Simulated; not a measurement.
## Phonon-limited resistivity of LaNi2P2 (I4/mmm)

Wanted: the electron–phonon coupling λ, α²F(ω) and the phonon-limited resistivity of LaNi2P2 (I4/mmm), on meshes from cheap to dear.

Method: DFT PBEsol, scalar-relativistic, plane waves, PAW.

Experimental background.

“Structural, Thermal, Magnetic and Electronic Transport Properties of the LaNi2(Ge1-xPx)2 System” (2011, arxiv:1112.1864) reports for LaNi2P2, by low-temperature heat capacity (polycrystalline, annealed, fit 1.81-7.31 K): Sommerfeld coefficient γ (electronic specific heat coefficient) 5.87 ± 0.02 mJ/(mol K²).

**1. The structure**

The structure is tetragonal, space group I4/mmm (No. 139). Conventional cell: a = 4.007 Å, b = 4.007 Å, c = 9.632 Å, α = 90.00°, β = 90.00°, γ = 90.00°. Nearest to La lie 10 P at 3.07 to 3.62 Å and 8 Ni at 3.13 Å. Nearest to Ni lie 4 P at 2.34 Å and 4 Ni at 2.83 Å and 4 La at 3.13 Å. P has 4 Ni at 2.34 Å and 1 P at 2.39 Å and 5 La at 3.07 to 3.62 Å nearest. Farther neighbours are not listed.

**2. Rough relaxation**

The start is far from rest, so a relaxation with loose thresholds does the first part.

Contents of input.yaml:

```yaml
crystal:
  lattice:
    - [-2.0035, 2.0035, 4.816]
    - [2.0035, -2.0035, 4.816]
    - [2.0035, 2.0035, -4.816]
  atoms:
    - { symbol: La, position: [0.0, 0.0, 0.0] }
    - { symbol: Ni, position: [0.75, 0.25, 0.5] }
    - { symbol: Ni, position: [0.25, 0.75, 0.5] }
    - { symbol: P, position: [0.376, 0.376, 0.0] }
    - { symbol: P, position: [0.624, 0.624, 0.0] }
kpoints:
  mp_grid: { grid: [8, 8, 8] }
hamiltonian:
  xc: pbesol
scf:
  occupations: { method: gaussian, width: 0.1 }
output:
  forces: true
  stress: true
  eigenvalues: true
relax:
  adjacent_minimum: "off"
  f_tol: 0.05
  max_steps: 80
  cell: { stress_tol: 0.5 }
```

Command:

```console
$ dft run input.yaml --threads 16 --pin off --max-ram 61440MiB --backend cuda --events-out ev --progress --plain --runs-dir out
```

Numbers of over 12 decimals in the logs are rounded to 6 here.

Log:

```text
The last accepted step is kept in <dir> (removed where the run ends without a failure and the disk answers)
Engine: dft, aarch64-unknown-linux-gnu
Pseudopotentials: kind: paw
Pseudopotential: La, paw, valence charge 11, recommended cutoff 420 eV (normal), La.paw
Pseudopotential: Ni, paw, valence charge 18, recommended cutoff 420 eV (normal), Ni.paw
Pseudopotential: P, paw, valence charge 5, recommended cutoff 420 eV (normal), P.paw
Functional definition: PBEsol
  exchange = pbesol_x
  correlation = pbesol_c
[...]
Crystal: 5 atoms, lattice volume = 77.326 Å³
Basis set: ecut = 420 eV, 1493 PW (Γ), exchange–correlation on 80×80×80 points (8 copies of the dense FFT grid, shifted against one another)
Bands: 35, of which v1, the nominal top of the filled ones, is band 29 counted from 1 (28 counted from 0)
Symmetry: 16 space group operations
Space group: I4/mmm (ITA 139), of the structure as read, at distance tolerance 4.3e-5 Å
k-points: 59 of 512
Non-local potential: La, projectors of the file, l = 0: 3, l = 1: 2, l = 2: 2, l = 3: 3
Non-local potential: Ni, projectors of the file, l = 0: 3, l = 1: 2, l = 2: 3, l = 3: 1
Non-local potential: P, projectors of the file, l = 0: 2, l = 1: 2, l = 2: 2
PAW form: soft (Blöchl's): semilocal exchange-correlation on the pseudo side does not see the compensation charge
PAW frozen core: La, regenerated for the run's functional, and the local potential with it (the file was generated under x = pbe(κ = 0.804, μ = 0.219515), c = pbe(β = 0.066725))
PAW frozen core: Ni, regenerated for the run's functional, and the local potential with it (the file was generated under x = pbe(κ = 0.804, μ = 0.219515), c = pbe(β = 0.066725))
PAW frozen core: P, regenerated for the run's functional, and the local potential with it (the file was generated under x = pbe(κ = 0.804, μ = 0.219515), c = pbe(β = 0.066725))
PAW one-centre angular grid: La, 590 points (default); XC on 64 Gauss nodes
PAW one-centre angular grid: Ni, 590 points (default); XC on 64 Gauss nodes
PAW one-centre angular grid: P, 110 points (default); XC on 64 Gauss nodes
Initial density: superposition of atomic densities (neutral atoms: chi_scale 0, normalization atom), corrected by the library's trained network
Initial wavefunctions: pseudopotential atomic-orbital guess
[...]
Functional: x = pbesol(κ = 0.804, μ = 0.123457), c = pbesol(β = 0.046)
SCF iter   1: F=—  HF=-19256.613475 eV  |F-HF|=—  |Δ(HF+E_count)|=         —  Δρ=1.42e-2  dr2=9.82e-2  ethr=1.77e-3  ⟨swp⟩=5.6  Hψ=8282  notcnv=0
preconditioner: auto → Kerker (q_TF=auto, 2.593 Å⁻¹)  [metal: Δε(μ)=0.023 eV  Ē_g=7.673 eV  σ=0.100 eV  W_gap=0.13  n_scr=30 (ndim 8)  ℏωp=26.4 eV  f_vac=0.000  D(μ)=2.06/eV (n_scr^D=10)]
SCF iter   2: F=—  HF=-19256.597323 eV  |F-HF|=—  |Δ(HF+E_count)|=   1.62e-2  Δρ=2.52e-3  dr2=5.94e-3  ethr=1.72e-4  ⟨swp⟩=2.0  Hψ=4112  notcnv=0  defer=16
[...]
SCF iter   7: F=-19256.595722 eV  HF=-19256.595722 eV  |F-HF|=1.30e-8  |Δ(HF+E_count)|=   1.07e-7  Δρ=6.93e-6  dr2=3.55e-8  ethr=1.75e-10  ⟨swp⟩=9.5  Hψ=11913  notcnv=0
SCF 1 converged in 7 iterations: F = -19256.595722 eV  dr2 = 3.55e-8
  greatest PAW one-centre occupation: 1.001 electrons in one spin orbital (limit 2), on the Ni atom at site 2 (counted from 0), in its partial waves of l = 1
relax step   1: F+E_penalty+E_count = -19256.59572212 eV  Δ(F+E_penalty+E_count) = +0.000e0 eV  max|allowed force component| = 8.326e-1 eV/Å  Δτ_max = 0.0000 Å  P = -6.158 GPa  Ω = 77.326 Å³  (7 SCF iters, dr2 threshold 1.00e-7 eV, accepted)
[...]
Crystal: 5 atoms, lattice volume = 74.809 Å³
Basis set: ecut = 420 eV, 1459 PW (Γ), exchange–correlation on 80×80×80 points (8 copies of the dense FFT grid, shifted against one another)
[...]
iter 1 solved again at ethr=3.65e-5 eV; its pass at ethr=3.10e-3 eV (dr2=2.08e-2 eV) is discarded
SCF iter   1: F=—  HF=-19256.684034 eV  |F-HF|=—  |Δ(HF+E_count)|=         —  Δρ=6.65e-3  dr2=2.23e-2  ethr=3.65e-5  ⟨swp⟩=1.9  Hψ=11676  notcnv=0
preconditioner: auto → Kerker (q_TF=auto, 2.607 Å⁻¹)  [metal: Δε(μ)=0.012 eV  Ē_g=7.871 eV  σ=0.100 eV  W_gap=0.07  n_scr=30 (ndim 8)  ℏωp=26.8 eV  f_vac=0.000  D(μ)=2.13/eV (n_scr^D=14)]
[...]
SCF 2 converged in 6 iterations: F = -19256.681271 eV  dr2 = 6.70e-8
relax step   2: F+E_penalty+E_count = -19256.68127149 eV  Δ(F+E_penalty+E_count) = -8.555e-2 eV  max|allowed force component| = 5.225e-1 eV/Å  Δτ_max = 0.0185 Å  P = -1.479 GPa  Ω = 74.809 Å³  energy of the carried Pulay correction = +4.983e-4 eV  (6 SCF iters, dr2 threshold 5.00e-7 eV, accepted)
[...]
SCF 3 converged in 6 iterations: F = -19256.697658 eV  dr2 = 5.80e-8
relax step   3: F+E_penalty+E_count = -19256.69765841 eV  Δ(F+E_penalty+E_count) = -1.639e-2 eV  max|allowed force component| = 2.184e-1 eV/Å  Δτ_max = 0.0219 Å  P = +0.471 GPa  Ω = 74.015 Å³  energy of the carried Pulay correction = +6.589e-4 eV  (6 SCF iters, dr2 threshold 5.00e-7 eV, accepted)
[...]
relax step   4: F+E_penalty+E_count = -19256.70524983 eV  Δ(F+E_penalty+E_count) = -7.591e-3 eV  max|allowed force component| = 4.443e-2 eV/Å  Δτ_max = 0.0189 Å  P = -0.036 GPa  Ω = 74.483 Å³  energy of the carried Pulay correction = +5.641e-4 eV  (6 SCF iters, dr2 threshold 5.00e-7 eV, accepted)
[...]
SCF 5 converged in 6 iterations: F = -19256.704693 eV  dr2 = 4.58e-11
relax step   5: F+E_penalty+E_count = -19256.70469344 eV  Δ(F+E_penalty+E_count) = +5.564e-4 eV  max|allowed force component| = 4.426e-2 eV/Å  Δτ_max = 0.0000 Å  P = -0.034 GPa  Ω = 74.483 Å³  stress off target by 4.24e-1 GPa  SCF on the basis re-selected at this cell (its energy is not comparable with the rows above)  (6 SCF iters)
basis re-selected at this cell: Δ(F+E_penalty+E_count) = +5.564e-4 eV, ΔP = +0.002 GPa vs the last step (what re-selecting the basis moved, of the pressure what is left beyond the Pulay correction that the steps carried, after the strain that the cell walked since its last selection, with what the two solves' SCF thresholds leave and, on support functions, any second-order correction that the steps lacked; it is no m [...]
SCF converged after 6 iterations
Free energy (F): -19256.704693 eV
Harris-Foulkes:  -19256.704693 eV  (|F-HF|=1.82e-11)
Internal energy: -19256.693782 eV  (E = F + TS)
E sigma→0 (E₀):  -19256.699238 eV
Entropy (-TS):   -0.010912 eV (-2.182 meV/atom)
Fermi energy:    15.366207 eV
--- Per-component energies (eV) ---
  E_band       = -590.308789
  E_kinetic    = 913.366325
  E_local      = -9849.752041  (includes V_loc(G=0)·N_el)
  E_nonlocal   = 1442.644095
  E_hartree    = 4268.980983
  E_xc         = -435.790704
  E_vxc        = -495.907234  (∫ρ·V_xc dr)
  E_paw        = -9633.111712  (= ΣΔE_a)
  E_vpaw       = -1138.623460  (= ΣTr[D̂ρ^β])
  E_aug_tail   = 0.000946  (compensation charges beyond the density's cutoff)
  E_ewald      = -5963.687953
  E_core_change = 0.656279  (= ΣΔE_core)
  E_smearing   = -0.010912  (= −TS)
  E_closure    = -0.000000  (closes the sum)
  Σ components = -19256.704693   (vs F -19256.704693, Δ=0.00e0)
--- Forces (eV/Å), atoms counted from 1 ---
  atom   1  La     0.00000000    -0.00000000     0.00000000
  atom   2  Ni     0.00000000    -0.00000000     0.00000000
  atom   3  Ni    -0.00000000     0.00000000    -0.00000000
  atom   4  P      0.00000000    -0.00000000    -0.04426318
  atom   5  P     -0.00000000    -0.00000000     0.04426318
  max |Σ_I F_I| component: 7.29e-17 eV/Å
--- Stress (GPa, compression-positive) ---
       -0.263540      -0.000000      -0.000000
       -0.000000      -0.263540      -0.000000
       -0.000000      -0.000000       0.424128
  P = ⅓ Tr σ = -0.0343 GPa (-0.343 kbar)
--- Band table (eV; the first three rows and the last of 59) ---
  k-point 0: bands = [... 25 lower, 13.6928, 14.1590, 14.4383, 15.5356, 15.5356, 17.0960, 18.0798, 18.2667, ... 2 higher]
  k-point 1: bands = [... 25 lower, 13.5467, 14.1831, 14.5515, 14.9381, 16.1623, 17.5879, 18.0442, 18.2751, ... 2 higher]
  k-point 2: bands = [... 25 lower, 13.4774, 14.2557, 14.6249, 14.6668, 17.3596, 17.5121, 17.8895, 18.1430, ... 2 higher]
  k-point 58: bands = [... 25 lower, 14.4383, 14.7204, 15.4144, 16.3148, 17.2373, 17.2373, 17.3597, 17.5576, ... 2 higher]
--- Relaxed structure (4 steps of the walk, 4 accepted, 1 SCFs on fresh bases) ---
  F+E_penalty+E_count = -19256.70469344 eV   max|allowed force component| = 4.426e-2 eV/Å   (the final SCF, on the basis selected at the relaxed cell)
  cell:  # Å, volume = 74.4826 Å³
    - [-1.984994, 1.984994, 4.725808]
    - [1.984994, -1.984994, 4.725808]
    - [1.984994, 1.984994, -4.725808]
  atoms:
    - { symbol: La, position: [0, 0, 0] }
    - { symbol: Ni, position: [0.75, 0.250000, 0.5] }
    - { symbol: Ni, position: [0.250000, 0.75, 0.5] }
    - { symbol: P, position: [0.369849, 0.369849, 0] }
    - { symbol: P, position: [0.630151, 0.630151, 0] }
```

It took 4.4 s on 1 × NVIDIA GB200 with 16 threads of Arm Neoverse V2, shared host; peak memory 1.1 GiB; 12 s of CPU time.

This run has no spin polarisation, although Ni can carry a moment.

Step by step:

```tsv
step	energy less that of the first step (eV)	largest force component (eV/Å)	pressure (GPa)	volume (Å³)
1	0.0000	0.8326	-6.16	77.33
2	-0.0855	0.5225	-1.48	74.81
3	-0.1019	0.2184	0.47	74.02
4	-0.1095	0.0444	-0.04	74.48
5*	-0.1090	0.0443	-0.03	74.48
```

Relaxation steps marked * repeat the geometry before them on a plane-wave basis chosen anew for their cell, so energy and pressure can jump there.

Forces are held to the 16 operations that the run works with; a distortion that breaks them can't arise in this run.

```tsv
conventional cell, symmetrised	before	after	change
a (Å)	4.007	3.970	-0.9 %
b (Å)	4.007	3.970	-0.9 %
c (Å)	9.632	9.452	-1.9 %
volume (Å³/atom)	15.47	14.90	-3.7 %
```

The atoms that moved most (Å, as changes of fractional coordinates times the final cell):

```tsv
atom	dx	dy	dz	length
P4	0.000	0.000	-0.058	0.058
P5	0.000	0.000	0.058	0.058
```

This step gave:

```
pressure          : -0.03432 GPa
volume per atom   : 14.90 Å³
metallic on mesh  : yes
gap on the k-mesh : 0 eV
```

The largest force is now 0.044 eV/Å and the largest stress component 0.42 GPa.

**3. Relaxation**

Lattice constant and positions set the bands and the force constants, so the cell is relaxed first.

Contents of input.yaml:

```yaml
crystal:
  lattice:
    - [-1.9849941529, 1.9849941529, 4.725808185]
    - [1.9849941529, -1.9849941529, 4.725808185]
    - [1.9849941529, 1.9849941529, -4.725808185]
  atoms:
    - { symbol: La, position: [0.0, 0.0, 0.0] }
    - { symbol: Ni, position: [0.75, 0.25, 0.5] }
    - { symbol: Ni, position: [0.25, 0.75, 0.5] }
    - { symbol: P, position: [0.3698486204, 0.3698486204, 0.0] }
    - { symbol: P, position: [0.6301513796, 0.6301513796, 0.0] }
kpoints:
  mp_grid: { grid: [10, 10, 10] }
hamiltonian:
  xc: pbesol
scf:
  occupations: { method: gaussian, width: 0.1 }
output:
  forces: true
  stress: true
  eigenvalues: true
relax:
  adjacent_minimum: "off"
  f_tol: 0.005
  max_steps: 80
  cell: { stress_tol: 0.05 }
```

Log:

```text
[the first part of the log is left out]
  E_core_change = 0.656279  (= ΣΔE_core)
  E_smearing   = -0.008798  (= −TS)
  E_closure    = -0.000000  (closes the sum)
  Σ components = -19256.708819   (vs F -19256.708819, Δ=0.00e0)
--- Forces (eV/Å), atoms counted from 1 ---
  atom   1  La    -0.00000000    -0.00000000    -0.00000000
  atom   2  Ni     0.00000000    -0.00000000     0.00000000
  atom   3  Ni     0.00000000     0.00000000     0.00000000
  atom   4  P      0.00000000     0.00000000     0.00022881
[...]
--- Band table (eV; the first three rows and the last of 102) ---
[...]
--- Relaxed structure (5 steps of the walk, 5 accepted, 1 SCFs on fresh bases) ---
[...]
cell:  # Å, volume = 74.5809 Å³
    - [-1.979527, 1.979527, 4.758224]
    - [1.979527, -1.979527, 4.758224]
    - [1.979527, 1.979527, -4.758224]
  atoms:
    - { symbol: La, position: [0, 0, 0] }
    - { symbol: Ni, position: [0.750000, 0.250000, 0.500000] }
    - { symbol: Ni, position: [0.250000, 0.750000, 0.500000] }
    - { symbol: P, position: [0.369239, 0.369239, 0] }
    - { symbol: P, position: [0.630761, 0.630761, 0] }
[key lines of the parts left out:]
P = ⅓ Tr σ = -0.0007 GPa (-0.007 kbar)
```

Run time: 5.5 s. Hardware: 1 × NVIDIA GB200 with 16 threads; peak memory 1.1 GiB; 20 s of CPU time.

The steps of the relaxation:

```tsv
step	energy less that of the first step (eV)	largest force component (eV/Å)	pressure (GPa)	volume (Å³)
1	0.0000	0.0432	-0.04	74.48
2	-0.0011	0.0612	-0.03	74.50
3	-0.0016	0.0267	-0.17	74.64
4	-0.0016	0.0114	0.20	74.49
5	-0.0017	0.0002	0.00	74.58
6	-0.0017	0.0002	0.00	74.58
```

The log counts 1 steps on a newly chosen plane-wave basis, not all of them marked here; energy and pressure can jump at such steps.

```tsv
conventional cell, symmetrised	before	after	change
a (Å)	3.970	3.959	-0.3 %
b (Å)	3.970	3.959	-0.3 %
c (Å)	9.452	9.516	+0.7 %
volume (Å³/atom)	14.90	14.92	+0.1 %
```

The relaxed structure:

```cif
data_structure
_symmetry_space_group_name_H-M 'P 1'
_symmetry_Int_Tables_number 1
_cell_length_a 5.5207
_cell_length_b 5.5207
_cell_length_c 5.5207
_cell_angle_alpha 137.976
_cell_angle_beta 137.976
_cell_angle_gamma 60.940
_cell_volume 74.58
loop_
_atom_site_label
_atom_site_type_symbol
_atom_site_fract_x
_atom_site_fract_y
_atom_site_fract_z
_atom_site_occupancy
La1 La 0.00000 0.00000 0.00000 1
Ni2 Ni 0.75000 0.25000 0.50000 1
Ni3 Ni 0.25000 0.75000 0.50000 1
P4 P 0.36924 0.36924 0.00000 1
P5 P 0.63076 0.63076 0.00000 1
```

Numbers from this step:

```
pressure        : -7.48e-4 GPa
volume per atom : 14.92 Å³
```

The largest force is now 2.3e-4 eV/Å and the largest stress component 0.0016 GPa.

**4. Tight relaxation**

Residual forces and stress shift phonon frequencies, so the cell is relaxed again, with tight thresholds and the mesh and smearing of this input.

Contents of input.yaml:

```yaml
crystal:
  lattice:
    - [-1.9795269746, 1.9795269746, 4.758223926]
    - [1.9795269746, -1.9795269746, 4.758223926]
    - [1.9795269746, 1.9795269746, -4.758223926]
  atoms:
    - { symbol: La, position: [0.0, 0.0, 0.0] }
    - { symbol: Ni, position: [0.75, 0.25, 0.5] }
    - { symbol: Ni, position: [0.25, 0.75, 0.5] }
    - { symbol: P, position: [0.3692385529, 0.3692385529, 0.0] }
    - { symbol: P, position: [0.6307614471, 0.6307614471, 0.0] }
kpoints:
  mp_grid: { grid: [10, 10, 10] }
hamiltonian:
  xc: pbesol
scf:
  occupations: { method: methfessel_paxton, width: 0.2 }
output:
  forces: true
  stress: true
  eigenvalues: true
relax:
  adjacent_minimum: "off"
  f_tol: 0.001
  max_steps: 60
  cell: { stress_tol: 0.01 }
```

Log:

```text
[the first part of the log is left out]
  E_core_change = 0.656279  (= ΣΔE_core)
  E_smearing   = 0.001951  (= −TS)
  E_closure    = 0.000000  (closes the sum)
  Σ components = -19256.704099   (vs F -19256.704099, Δ=0.00e0)
--- Forces (eV/Å), atoms counted from 1 ---
  atom   1  La     0.00000000     0.00000000     0.00000000
  atom   2  Ni     0.00000000     0.00000000     0.00000000
  atom   3  Ni     0.00000000    -0.00000000     0.00000000
  atom   4  P     -0.00000000    -0.00000000     0.00040074
[...]
--- Band table (eV; the first three rows and the last of 102) ---
[...]
--- Relaxed structure (4 steps of the walk, 4 accepted, 1 SCFs on fresh bases) ---
[...]
cell:  # Å, volume = 74.5683 Å³
    - [-1.979787, 1.979787, 4.756171]
    - [1.979787, -1.979787, 4.756171]
    - [1.979787, 1.979787, -4.756171]
  atoms:
    - { symbol: La, position: [0, 0, 0] }
    - { symbol: Ni, position: [0.750000, 0.250000, 0.500000] }
    - { symbol: Ni, position: [0.250000, 0.750000, 0.500000] }
    - { symbol: P, position: [0.369257, 0.369257, 0] }
    - { symbol: P, position: [0.630743, 0.630743, 0] }
[key lines of the parts left out:]
P = ⅓ Tr σ = 0.0013 GPa (0.013 kbar)
```

It took 4.7 s on 1 × NVIDIA GB200 with 16 threads; peak memory 1.1 GiB; 16 s of CPU time.

Little changed from the start: no atom moved by 0.005 Å and no cell edge by 0.1 %.

Numbers from this step:

```
pressure        : 0.001304 GPa
volume per atom : 14.91 Å³
```

The largest force is now 4.0e-4 eV/Å and the largest stress component 0.0024 GPa, small enough for phonons.

[end of part 1 of 3]

[Logs are printed without paths, hosts, clocks, repeated set-up lines and the standing remarks that a program may print on its own settings, such as how far it seeks lower states.]

[Hosts, paths, dates, database ids (printed as entryN), source tags and the programs' standing remarks are cut or masked in the printed files.]
